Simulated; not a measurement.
**Magnetic state of Cu3Ni from several starts**

A self-consistent run ends on one state, which hangs on the start. Several orders of Cu3Ni are therefore started and their energies compared.

Calculated with an electronic-structure code; PBEsol; plane-wave spin-polarised DFT, collinear, PAW, self-consistent single point; PAW set soft_1.

### 1. The starting structure

The structure is orthorhombic, space group Cmmm (No. 65). The conventional cell has a = 2.632 Å, b = 4.121 Å, c = 8.246 Å, α = 90.00°, β = 90.00°, γ = 90.00°. Nearest to Cu lie 2 Ni at 2.42 Å and 8 Cu at 2.44 to 2.63 Å. Nearest to Cu lie 10 Cu at 2.44 to 2.63 Å. Nearest to Ni lie 4 Cu at 2.42 Å and 6 Ni at 2.44 to 2.63 Å. Farther neighbours are not listed.

### 2. Order 1, typed as ferro +

The first start has every moment pointing the same way.

input.yaml

```yaml
crystal:
  lattice:
    - [1.3161551, -2.06036076, 0.0]
    - [1.3161551, 2.06036076, 0.0]
    - [0.0, 0.0, 8.24586025]
  atoms:
    - { symbol: Cu, position: [0.5, 0.5, 0.75330878] }
    - { symbol: Cu, position: [0.0, 0.0, 0.5] }
    - { symbol: Cu, position: [0.5, 0.5, 0.24669122] }
    - { symbol: Ni, position: [0.0, 0.0, 0.0], spin: 1.0 }
magnetization:
  spin_polarized: true
kpoints:
  mp_grid: { grid: [18, 18, 6] }
hamiltonian:
  xc: pbesol
  pseudopotentials: { kind: paw, paw: { folder: soft_1 }, xc_functional: pbe }
scf:
  occupations: { method: fermi_dirac, width: 0.1 }
  lower_state_search: "off"
checkpoint:
  write: ground.run
  compress: false
  write_wavefunctions: false
  write_every: 100000
output:
  write_density: true
  write_potential: true
  elf: true
  volumetric_format: npy
```

On the command line:

```console
$ dft run input.yaml --threads 4 --pin off --max-ram 8192MiB --backend cpu --events-out ev --progress --plain --runs-dir out
```

Numbers of over 12 decimals in the logs are rounded to 6 here.

Log:

```text
Engine: dft, aarch64-unknown-linux-gnu
Pseudopotentials: kind: paw
Pseudopotential: Cu, paw, valence charge 19, recommended cutoff 420 eV (normal), soft_1/Cu.paw
Pseudopotential: Ni, paw, valence charge 18, recommended cutoff 420 eV (normal), soft_1/Ni.paw
Functional definition: PBEsol
  exchange = pbesol_x
  correlation = pbesol_c
Crystal: 4 atoms, lattice volume = 44.721 Å³
Basis set: ecut = 420 eV, 881 PW (Γ)
Bands: 46, of which v1, the nominal top of the filled ones, is band 38 counted from 1 (37 counted from 0)
Symmetry: 8 space group operations
Space group: Cmmm (ITA 65), of the structure as read, at distance tolerance 3.5e-5 Å
Magnetic group: BNS 65.481 (UNI 579), of the structure as read, at distance tolerance 3.5e-5 Å
k-points: 364 of 1944
Non-local potential: Cu, projectors of the file, l = 0: 3, l = 1: 2, l = 2: 3, l = 3: 1
Non-local potential: Ni, projectors of the file, l = 0: 3, l = 1: 2, l = 2: 3, l = 3: 1
PAW form: soft (Blöchl's): semilocal exchange-correlation on the pseudo side does not see the compensation charge
PAW frozen core: Cu, regenerated for the run's functional, and the local potential with it (the file was generated under x = pbe(κ = 0.804, μ = 0.219515), c = pbe(β = 0.066725))
PAW frozen core: Ni, regenerated for the run's functional, and the local potential with it (the file was generated under x = pbe(κ = 0.804, μ = 0.219515), c = pbe(β = 0.066725))
PAW one-centre angular grid: Cu, 590 points (default); XC on 64 Gauss nodes
PAW one-centre angular grid: Ni, 590 points (default); XC on 64 Gauss nodes
Initial density: superposition of atomic densities (chi_scale 0.1, normalization cell)
Starting moments: Σ|m| = 1 μB on 1 of 4 sites
Initial wavefunctions: pseudopotential atomic-orbital guess
Functional: x = pbesol(κ = 0.804, μ = 0.123457), c = pbesol(β = 0.046)
SCF iter   1: F=—  HF=-25579.919233 eV  |F-HF|=—  |Δ(HF+E_count)|=         —  Δρ=2.66e-1 (↑2.10e-1 ↓2.66e-1)  dr2=1.02e2  dr2_m=1.67e0  M=0.050 μB ∫|m|=0.110 μB  β_m=0.30  ethr=3.10e-3  ⟨swp⟩=4.8  Hψ=104176  notcnv=0  defer=400
preconditioner: auto → Kerker (q_TF=auto, 2.974 Å⁻¹)  [metal: Δε(μ)=0.001 eV  Ē_g=10.252 eV  σ=0.100 eV  W_gap=0.00  n_scr=18 (ndim 8)  ℏωp=36.4 eV  f_vac=0.000  D(μ)=3.91/eV (n_scr^D=52)]
spin=Collinear: Kerker preconditioning applied to the charge; magnetization (m = ρ↑ − ρ↓) channel mixes plain (no charge-response kernel on spin).
SCF iter   2: F=—  HF=-25573.588733 eV  |F-HF|=—  |Δ(HF+E_count)|=    6.33e0  Δρ=1.03e-1 (↑1.03e-1 ↓9.00e-2)  dr2=7.86e0  dr2_m=3.34e-2  M=0.493 μB ∫|m|=0.579 μB  β_m=0.30  ethr=3.10e-3  ⟨swp⟩=3.8  Hψ=83108  notcnv=0  defer=1321
SCF iter   3: F=—  HF=-25572.414763 eV  |F-HF|=—  |Δ(HF+E_count)|=    1.17e0  Δρ=1.03e-1 (↑4.91e-2 ↓1.03e-1)  dr2=1.81e1  dr2_m=6.00e-1  M=0.080 μB ∫|m|=0.162 μB  β_m=0.30  ethr=3.10e-3  ⟨swp⟩=2.8  Hψ=70785  notcnv=0  defer=1378
SCF iter   4: F=—  HF=-25571.554818 eV  |F-HF|=—  |Δ(HF+E_count)|=   8.60e-1  Δρ=4.88e-2 (↑2.73e-2 ↓4.88e-2)  dr2=6.28e0  dr2_m=2.13e-1  M=0.128 μB ∫|m|=0.206 μB  β_m=0.30  ethr=3.10e-3  ⟨swp⟩=2.0  Hψ=43371  notcnv=0  defer=1451
SCF iter   5: F=—  HF=-25571.862506 eV  |F-HF|=—  |Δ(HF+E_count)|=   3.08e-1  Δρ=1.06e-1 (↑8.86e-2 ↓1.06e-1)  dr2=1.89e1  dr2_m=4.88e-2  M=0.489 μB ∫|m|=0.536 μB  β_m=1.00  ethr=3.10e-3  ⟨swp⟩=3.0  Hψ=58045  notcnv=0  defer=1466
SCF iter   6: F=—  HF=-25571.240124 eV  |F-HF|=—  |Δ(HF+E_count)|=   6.22e-1  Δρ=4.20e-2 (↑4.20e-2 ↓3.35e-2)  dr2=2.04e0  dr2_m=3.06e-2  M=0.357 μB ∫|m|=0.441 μB  β_m=0.30  ethr=3.10e-3  ⟨swp⟩=2.1  Hψ=43414  notcnv=0  defer=1334
SCF iter   7: F=—  HF=-25571.191447 eV  |F-HF|=—  |Δ(HF+E_count)|=   4.87e-2  Δρ=2.26e-2 (↑1.48e-2 ↓2.26e-2)  dr2=1.79e-1  dr2_m=7.46e-2  M=0.257 μB ∫|m|=0.346 μB  β_m=0.30  ethr=2.73e-3  ⟨swp⟩=2.0  Hψ=42288  notcnv=0  defer=1372
SCF iter   8: F=—  HF=-25571.121744 eV  |F-HF|=—  |Δ(HF+E_count)|=   6.97e-2  Δρ=3.24e-2 (↑1.03e-2 ↓3.24e-2)  dr2=7.62e-1  dr2_m=8.76e-2  M=0.195 μB ∫|m|=0.276 μB  β_m=0.30  ethr=2.39e-4  ⟨swp⟩=2.1  Hψ=50963  notcnv=0  defer=1409
SCF iter   9: F=—  HF=-25571.140136 eV  |F-HF|=—  |Δ(HF+E_count)|=   1.84e-2  Δρ=2.76e-2 (↑1.08e-2 ↓2.76e-2)  dr2=6.21e-1  dr2_m=5.53e-2  M=0.181 μB ∫|m|=0.256 μB  β_m=0.30  ethr=2.39e-4  ⟨swp⟩=1.4  Hψ=38661  notcnv=0  defer=1408
SCF iter  10: F=—  HF=-25571.157096 eV  |F-HF|=—  |Δ(HF+E_count)|=   1.70e-2  Δρ=8.20e-3 (↑8.20e-3 ↓4.70e-3)  dr2=7.53e-3  dr2_m=1.63e-2  M=0.208 μB ∫|m|=0.279 μB  β_m=0.30  ethr=2.39e-4  ⟨swp⟩=2.8  Hψ=57387  notcnv=0  defer=1408
[...]
spin-set hold released at iteration 11 (site moments contracting): the magnetisation degrees of freedom join the quasi-Newton model from the next iteration; the mixer history was flushed
[...]
SCF iter  18: F=—  HF=-25571.164033 eV  |F-HF|=—  |Δ(HF+E_count)|=   3.27e-4  Δρ=9.15e-4 (↑9.15e-4 ↓5.67e-4)  dr2=9.06e-4  dr2_m=2.32e-5  M=0.020 μB ∫|m|=0.026 μB  β_m=0.79  ethr=2.43e-7  ⟨swp⟩=2.0  Hψ=59918  notcnv=0  defer=1409
SCF iter  19: F=—  HF=-25571.164083 eV  |F-HF|=—  |Δ(HF+E_count)|=   4.97e-5  Δρ=6.91e-4 (↑6.91e-4 ↓6.37e-4)  dr2=8.93e-4  dr2_m=2.52e-6  M=0.005 μB ∫|m|=0.007 μB  β_m=0.65  ethr=2.43e-7  ⟨swp⟩=2.0  Hψ=47060  notcnv=0  defer=1406
SCF iter  20: F=—  HF=-25571.164059 eV  |F-HF|=—  |Δ(HF+E_count)|=   2.39e-5  Δρ=4.43e-4 (↑4.23e-4 ↓4.43e-4)  dr2=3.50e-4  dr2_m=2.14e-6  M=0.002 μB ∫|m|=0.003 μB  β_m=0.57  ethr=2.43e-7  ⟨swp⟩=2.0  Hψ=42979  notcnv=0  defer=1406
SCF iter  21: F=—  HF=-25571.164042 eV  |F-HF|=—  |Δ(HF+E_count)|=   1.71e-5  Δρ=1.23e-4 (↑7.74e-5 ↓1.23e-4)  dr2=2.81e-5  dr2_m=2.87e-7  M=-0.002 μB ∫|m|=0.003 μB  β_m=0.50  ethr=2.43e-7  ⟨swp⟩=1.5  Hψ=33908  notcnv=0  defer=1406
SCF iter  22: F=—  HF=-25571.164052 eV  |F-HF|=—  |Δ(HF+E_count)|=   1.07e-5  Δρ=4.70e-5 (↑4.42e-5 ↓4.70e-5)  dr2=6.20e-6  dr2_m=7.28e-9  M=-0.001 μB ∫|m|=0.001 μB  β_m=0.50  ethr=3.74e-8  ⟨swp⟩=1.0  Hψ=32085  notcnv=0  defer=1406
SCF iter  23: F=—  HF=-25571.164052 eV  |F-HF|=—  |Δ(HF+E_count)|=   2.82e-8  Δρ=1.94e-5 (↑1.79e-5 ↓1.94e-5)  dr2=1.15e-6  dr2_m=3.49e-9  M=-0.000 μB ∫|m|=0.000 μB  β_m=0.75  ethr=8.27e-9  ⟨swp⟩=1.0  Hψ=32069  notcnv=0  defer=1406
SCF iter  24: F=—  HF=-25571.164052 eV  |F-HF|=—  |Δ(HF+E_count)|=   3.70e-9  Δρ=8.69e-6 (↑8.69e-6 ↓7.35e-6)  dr2=1.88e-7  dr2_m=7.10e-10  M=0.000 μB ∫|m|=0.000 μB  β_m=0.87  ethr=1.53e-9  ⟨swp⟩=1.4  Hψ=32331  notcnv=0  defer=1406
iter 25 met the thresholds in force, and the SCF goes on: an eigenvalue changes by 0.80 meV, over its tolerance of 0.50 meV (output.eigenvalues, Limitations)
SCF iter  25: F=-25571.164052 eV  HF=-25571.164052 eV  |F-HF|=9.86e-9  |Δ(HF+E_count)|=   1.12e-8  Δρ=2.82e-6 (↑2.20e-6 ↓2.82e-6)  dr2=1.06e-8  dr2_m=7.04e-11  M=-0.000 μB ∫|m|=0.000 μB  β_m=0.80  ethr=1.33e-10  ⟨swp⟩=7.7  Hψ=96032  notcnv=0
SCF iter  26: F=-25571.164052 eV  HF=-25571.164052 eV  |F-HF|=8.51e-10  |Δ(HF+E_count)|=  7.13e-10  Δρ=7.72e-7 (↑7.72e-7 ↓7.63e-7)  dr2=7.97e-10  dr2_m=1.96e-11  M=0.000 μB ∫|m|=0.000 μB  ethr=1.42e-11  ⟨swp⟩=1.4  Hψ=73770  notcnv=0
WARN: the starting moments were not kept: the SCF closed with an absolute magnetisation of 2.1e-6 μB, where they sum to 1 μB in size (1 site). That is at most 0.1 of that sum. Measured as dr2_m measures the in/out step, that magnetisation stands 3.6e-12 eV from none, at or under the dr2_threshold of 1.0e-7 eV: it is no larger than a step whose dr2_m would equal this threshold. The system may hold no moment; this SCF  [...]
SCF 1 converged in 26 iterations: F = -25571.164052 eV  dr2 = 7.97e-10
  greatest PAW one-centre occupation: 1.001 electrons in one spin orbital (limit 2), on the Ni atom at site 3 (counted from 0), in its partial waves of l = 1
SCF converged after 26 iterations
an eigenvalue changed by more than its tolerance at an iteration that met the thresholds in force, so the SCF went on 1 time: the last check found none over its tolerance
Magnetization: 0.0000 μB (37.5000 up, 37.5000 down)
Absolute magnetization: 0.0000 μB (∫|ρ↑−ρ↓|, with the PAW one-centre terms)
Spin contamination: 0.0000 ħ² per cell (⟨S²⟩ above its minimum at these occupations)
Per-site moments (μB) at R_I (Å): [(6.206731245728416e-8, 0.999422), (-5.089714430808464e-8, 1.008506), (6.206731248315642e-8, 0.999422), (4.748676893357043e-7, 0.999422)]
Free energy (F): -25571.164052 eV
Harris-Foulkes:  -25571.164052 eV  (|F-HF|=8.51e-10)
Internal energy: -25571.092682 eV  (E = F + TS)
E sigma→0 (E₀):  -25571.128367 eV
Entropy (-TS):   -0.071370 eV (-17.843 meV/atom)
Fermi energy:    17.176629 eV
--- Per-component energies (eV) ---
  E_band       = -1346.221031
  E_kinetic    = 1129.175516
  E_local      = -16003.734507  (includes V_loc(G=0)·N_el)
  E_nonlocal   = 2556.383640
  E_hartree    = 7099.345145
  E_xc         = -319.396747
  E_vxc        = -413.998184  (∫ρ·V_xc dr)
  E_paw        = -6956.185316  (= ΣΔE_a)
  E_vpaw       = -2812.742227  (= ΣTr[D̂ρ^β])
  E_aug_tail   = 0.004389  (compensation charges beyond the density's cutoff)
  E_ewald      = -13077.500698
  E_core_change = 0.815897  (= ΣΔE_core)
  E_smearing   = -0.071370  (= −TS)
  E_closure    = 0.000000  (closes the sum)
  Σ components = -25571.164052   (vs F -25571.164052, Δ=0.00e0)
--- Band table (eV; the first three rows and the last of 728) ---
  k-point 0 ↑: bands = [... 34 lower, 15.3159, 15.4055, 16.0786, 16.2067, 16.8235, 16.8541, 21.6121, 30.1430, ... 4 higher]
  k-point 1 ↑: bands = [... 34 lower, 15.3157, 15.4625, 15.9548, 16.0810, 16.8235, 16.8453, 22.0475, 28.2746, ... 4 higher]
  k-point 2 ↑: bands = [... 34 lower, 15.3153, 15.5020, 15.5496, 16.0787, 16.8234, 16.8273, 23.1393, 26.4272, ... 4 higher]
  k-point 363 ↓: bands = [... 34 lower, 16.5026, 17.3869, 17.8277, 17.9290, 21.3396, 22.0167, 22.7190, 23.1526, ... 4 higher]
```

Elapsed: 57 s, on 4 threads of Arm Neoverse V1, shared host; peak memory 1.1 GiB.

The column dr2 measures how far the density is from self-consistency, as an energy; F and HF (Harris–Foulkes) agree once it is small.

The site moment vanishes on all atoms.

The run ends non-magnetic by the rule used here (no moment over 0.15 μB; the largest is 0.000).

Valence density in the ac plane of the conventional cell at fractional y = 0.000, with atoms of Cu and Ni within 0.2 Å of it. It is the smooth field of the valence electrons, not physical close to the nuclei.

Values in e/Å³, 24 rows by 16 columns, each cell a mean:
```
35 27 14  5  2  1  0  0  0  0  0  1  2  5 14 27
 5  4  2  1  1  0  0  0  0  0  0  0  1  1  2  4
 1  1  0  0  0  0  0  0  0  0  0  0  0  0  0  1
 0  0  0  0  0  1  1  2  2  2  1  1  0  0  0  0
 0  0  0  1  1  3  8 15 20 15  8  3  1  1  0  0
 0  0  0  1  2  7 23 50 65 50 23  7  2  1  0  0
 0  0  0  1  2  5 13 28 37 28 13  5  2  1  0  0
 0  0  0  0  1  1  2  4  4  4  2  1  1  0  0  0
 0  0  0  0  0  0  0  1  1  1  0  0  0  0  0  0
 1  1  1  1  0  0  0  0  0  0  0  0  0  1  1  1
16 12  6  3  1  1  0  0  0  0  0  1  1  3  6 12
68 50 23  7  2  1  0  0  0  0  0  1  2  7 23 50
41 31 15  5  2  1  0  0  0  0  0  1  2  5 15 31
 5  4  2  1  1  0  0  0  0  0  0  0  1  1  2  4
 1  1  0  0  0  0  0  0  0  0  0  0  0  0  0  1
 0  0  0  0  0  1  1  1  1  1  1  1  0  0  0  0
 0  0  0  0  1  2  6 11 14 11  6  2  1  0  0  0
 0  0  0  1  2  7 21 46 61 46 21  7  2  1  0  0
 0  0  0  1  2  6 16 35 45 35 16  6  2  1  0  0
 0  0  0  0  1  2  3  5  7  5  3  2  1  0  0  0
 0  0  0  0  0  0  1  1  1  1  1  0  0  0  0  0
 1  1  1  1  0  0  0  0  0  0  0  0  0  1  1  1
14 12  6  3  1  1  0  0  0  0  0  1  1  3  6 12
55 42 21  7  2  1  0  0  0  0  0  1  2  7 21 42
```
Columns run along a (2.6 Å), rows up along c (8.2 Å), edges of the conventional cell, whose origin can differ from the input's. Atoms in or near the plane, at fractional coordinates: Cu at (0.50, 0.75), Cu at (0.00, 0.50), Cu at (0.50, 0.25), Ni at (0.00, 0.00).

ELF in the ac plane of the conventional cell at fractional y = 0.000, with atoms of Cu and Ni within 0.2 Å of it. It is the smooth field of the valence electrons, not physical close to the nuclei.

Values, 24 rows by 16 columns, each cell a mean:
```
0.87 0.81 0.61 0.38 0.23 0.17 0.17 0.24 0.27 0.24 0.17 0.17 0.23 0.38 0.61 0.81
0.37 0.33 0.27 0.21 0.18 0.18 0.21 0.26 0.28 0.26 0.21 0.18 0.18 0.21 0.27 0.33
0.18 0.18 0.19 0.19 0.20 0.21 0.21 0.21 0.21 0.21 0.21 0.21 0.20 0.19 0.19 0.18
0.25 0.24 0.23 0.21 0.19 0.18 0.16 0.16 0.16 0.16 0.16 0.18 0.19 0.21 0.23 0.24
0.27 0.24 0.20 0.17 0.16 0.15 0.20 0.28 0.31 0.28 0.20 0.15 0.16 0.17 0.20 0.24
0.24 0.21 0.18 0.16 0.15 0.18 0.36 0.60 0.70 0.60 0.36 0.18 0.15 0.16 0.18 0.21
0.25 0.22 0.18 0.17 0.15 0.16 0.26 0.40 0.47 0.40 0.26 0.16 0.15 0.17 0.18 0.22
0.27 0.25 0.21 0.19 0.17 0.16 0.16 0.17 0.18 0.17 0.16 0.16 0.17 0.19 0.21 0.25
0.21 0.21 0.21 0.21 0.21 0.20 0.19 0.18 0.18 0.18 0.19 0.20 0.21 0.21 0.21 0.21
0.16 0.16 0.17 0.18 0.19 0.20 0.23 0.25 0.25 0.25 0.23 0.20 0.19 0.18 0.17 0.16
0.31 0.25 0.18 0.16 0.16 0.17 0.19 0.24 0.26 0.24 0.19 0.17 0.16 0.16 0.18 0.25
0.79 0.62 0.34 0.19 0.15 0.16 0.18 0.21 0.24 0.21 0.18 0.16 0.15 0.19 0.34 0.62
0.57 0.43 0.26 0.17 0.15 0.16 0.18 0.22 0.25 0.22 0.18 0.16 0.15 0.17 0.26 0.43
0.18 0.17 0.16 0.16 0.17 0.19 0.21 0.25 0.27 0.25 0.21 0.19 0.17 0.16 0.16 0.17
0.17 0.18 0.19 0.20 0.20 0.21 0.22 0.22 0.22 0.22 0.22 0.21 0.20 0.20 0.19 0.18
0.24 0.24 0.23 0.21 0.19 0.18 0.17 0.16 0.16 0.16 0.17 0.18 0.19 0.21 0.23 0.24
0.26 0.24 0.20 0.17 0.16 0.15 0.18 0.24 0.26 0.24 0.18 0.15 0.16 0.17 0.20 0.24
0.24 0.21 0.18 0.16 0.15 0.17 0.34 0.57 0.66 0.57 0.34 0.17 0.15 0.16 0.18 0.21
0.25 0.22 0.18 0.16 0.15 0.16 0.29 0.46 0.54 0.46 0.29 0.16 0.15 0.16 0.18 0.22
0.27 0.25 0.21 0.19 0.17 0.16 0.16 0.18 0.19 0.18 0.16 0.16 0.17 0.19 0.21 0.25
0.21 0.21 0.21 0.21 0.21 0.20 0.19 0.17 0.17 0.17 0.19 0.20 0.21 0.21 0.21 0.21
0.22 0.21 0.19 0.19 0.19 0.20 0.23 0.25 0.25 0.25 0.23 0.20 0.19 0.19 0.19 0.21
0.62 0.55 0.41 0.28 0.20 0.17 0.19 0.25 0.28 0.25 0.19 0.17 0.20 0.28 0.41 0.55
0.96 0.93 0.75 0.46 0.25 0.17 0.17 0.23 0.27 0.23 0.17 0.17 0.25 0.46 0.75 0.93
```
Columns run along a (2.6 Å), rows up along c (8.2 Å), edges of the conventional cell, whose origin can differ from the input's. Atoms in or near the plane, at fractional coordinates: Cu at (0.50, 0.75), Cu at (0.00, 0.50), Cu at (0.50, 0.25), Ni at (0.00, 0.00).

### 3. Order 2, typed as antiferro q=(1/2,1/2,0) +−

Wavevectors q are in fractions of the reciprocal vectors of the first cell as typed.

Opposed moments come next; the k mesh has the same density, so that energies compare.

This order needs a doubled cell of 8 atoms.

input.yaml, the sections that differ from step 2:

```yaml
crystal:
  lattice:
    - [2.6323102, -4.12072152, 0.0]
    - [2.6323102, 0.0, 0.0]
    - [0.0, 0.0, 8.24586025]
  atoms:
    - { symbol: Cu, position: [0.0, 0.5, 0.75330878] }
    - { symbol: Cu, position: [0.5, 0.5, 0.75330878] }
    - { symbol: Cu, position: [0.0, 0.0, 0.5] }
    - { symbol: Cu, position: [0.5, 0.0, 0.5] }
    - { symbol: Cu, position: [0.0, 0.5, 0.24669122] }
    - { symbol: Cu, position: [0.5, 0.5, 0.24669122] }
    - { symbol: Ni, position: [0.0, 0.0, 0.0], spin: 1.0 }
    - { symbol: Ni, position: [0.5, 0.0, 0.0], spin: -1.0 }
kpoints:
  mp_grid: { grid: [9, 18, 6] }
# magnetization, hamiltonian, scf, checkpoint: as in step 2
# output: removed
```

Log:

```text
[...]
Crystal: 8 atoms, lattice volume = 89.443 Å³
Basis set: ecut = 420 eV, 1763 PW (Γ)
Bands: 92, of which v1, the nominal top of the filled ones, is band 75 counted from 1 (74 counted from 0)
[... 1 set-up line left out ...]
[...]
k-points: 200 of 972
[...]
Starting moments: Σ|m| = 2 μB on 2 of 8 sites
Starting magnetic order: antiferromagnet; a translation exchanges its spin sublattices: spin-degenerate at every k-point
[...]
SCF iter   1: F=—  HF=-51159.855612 eV  |F-HF|=—  |Δ(HF+E_count)|=         —  Δρ=2.40e-1 (↑2.40e-1 ↓2.40e-1)  dr2=2.03e2  dr2_m=3.23e0  M=0.000 μB ∫|m|=0.217 μB  β_m=0.30  ethr=3.10e-3  ⟨swp⟩=4.6  Hψ=55752  notcnv=0  defer=408
[...]
SCF iter  23: F=-51142.328105 eV  HF=-51142.328105 eV  |F-HF|=3.54e-9  |Δ(HF+E_count)|=  3.64e-10  Δρ=1.21e-6 (↑1.21e-6 ↓1.21e-6)  dr2=3.13e-9  dr2_m=5.85e-11  M=0.000 μB ∫|m|=0.000 μB  ethr=1.13e-12  ⟨swp⟩=1.3  Hψ=48966  notcnv=0
[...]
SCF 1 converged in 23 iterations: F = -51142.328105 eV  dr2 = 3.13e-9
[...]
SCF converged after 23 iterations
Magnetization: 0.0000 μB (75.0000 up, 75.0000 down)
Absolute magnetization: 0.0000 μB (∫|ρ↑−ρ↓|, with the PAW one-centre terms)
[...]
Per-site moments (μB) at R_I (Å): [(-2.836406284811202e-7, 0.999422), (2.8364062848112024e-7, 0.999422), (-1.0254796393122856e-7, 1.008506), (1.0254796393122856e-7, 1.008506), (-2.836406284783262e-7, 0.999422), (2.836406284783262e-7, 0.999422), (1.7259986037633653e-6, 0.999422), (-1.7259986037633653e-6, 0.999422)]
Free energy (F): -51142.328105 eV
[...]
Internal energy: -51142.185364 eV  (E = F + TS)
E sigma→0 (E₀):  -51142.256735 eV
Entropy (-TS):   -0.142741 eV (-17.843 meV/atom)
Fermi energy:    17.176632 eV
[...]
```

The job ended after 53 s (4 threads; peak memory 1.8 GiB).

The site moment vanishes on all atoms.

The run ends non-magnetic by the rule used here (no moment over 0.15 μB; the largest is 0.000).

### 4. Summary of results

| Property | Result |
| --- | --- |
| lowest state found | non-magnetic |
| starts that kept a moment | 0 of 2 |

None of the 2 starts keeps a moment, so these runs find no magnetism at this level; orders in larger cells may still exist. The runs' energies spread over under 0.001 meV an atom.

To bear in mind: Only free energies at a smearing of 0.1 eV are compared; with states at the Fermi level the differences shift at zero width. Only the starts of this study were tried; further patterns, canted and longer-period orders are not in the ranking. The cell is a computed entry of a database, at its computed volume; whether it is the phase that this substance takes at low temperature was not checked, so the results belong to this structure alone. The program's own search for lower states was off in the run that this rests on.

[Logs and program files are shortened in this print: banners, set-up blocks, solver, clock and traceback lines can be left out without a mark of their own.]

[Logs are printed without paths, hosts, clocks, repeated set-up lines and the standing remarks that a program may print on its own settings, such as how far it seeks lower states.]

[Hosts, paths, dates, database ids (printed as entryN), source tags and the programs' standing remarks are cut or masked in the printed files.]

[Where a cell is said to come from a database of computed structures, the database is the Materials Project.]
